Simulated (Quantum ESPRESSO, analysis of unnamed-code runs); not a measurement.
Records of electronic-structure calculations. Some values are withheld and marked by numbers in brackets.

### AlN (P6_3mc):C_N (−1), modes by finite differences (Quantum ESPRESSO)

The cell holds 48 atoms: 24 Al, 23 N and 1 C. Its edges and angles: a = 6.265 Å, b = 9.397 Å, c = 10.048 Å, α = 90.0°, β = 90.0°, γ = 120.0°. It derives from AlN. Nearest the centre at fractional (0.333, 0.444, 0.440): C11 at 0.04 Å, Al9 at 1.89 Å, Al34 at 1.90 Å, Al2 at 1.90 Å, Al10 at 1.91 Å, Al13 at 3.03 Å, N35 at 3.12 Å, N12 at 3.13 Å. The cell carries charge −1.

| Item | Value |
| --- | --- |
| method | Quantum ESPRESSO plane-wave DFT, PBE, GBRV 1.5 PBE potentials; relaxation of all atoms of a defect supercell at fixed charge in a uniform background (and 2 further levels or steps) |
| program | Quantum ESPRESSO 7.5 and analysis of the unnamed code runs 0.2.0 |
| settings of one run | cutoff 612.256 eV, 104 bands, valence C: 4.0, Al: 3.0, N: 5.0 e, potential kinds C: us, Al: us, N: us |
| cost | 31 runs, 6.5 min in all on 4 MPI ranks of Arm Neoverse V2, shared host (the runs of this entry) |
| notes | The cell carries charge −1 in a uniform background. The program’s warnings: negative rho. Limits: harmonic modes at zero temperature, one cell at the zone centre, and PBE’s own bond lengths, which move frequencies by a few per cent; hydrogen in a bridge or a short hydrogen bond is strongly anharmonic, and modes on the outer displaced atoms depend on the cut. |
| atoms displaced | 5 |
| highest modes | [1] |
| highest mode lies on | [2] |

Fill in the bracketed values.

[1] highest modes (Al24CN23 (C_N)): 851, 803, 737, 553 cm⁻¹. The highest mode lies at 851 cm⁻¹, with a share of 0.82 on C11.
[2] highest mode lies on (Al24CN23 (C_N)): C11, share 0.82. The highest mode lies at 851 cm⁻¹, with a share of 0.82 on C11.

[Hosts, paths, dates, database ids (printed as entryN), source tags and the programs' standing remarks are cut or masked in the printed files.]
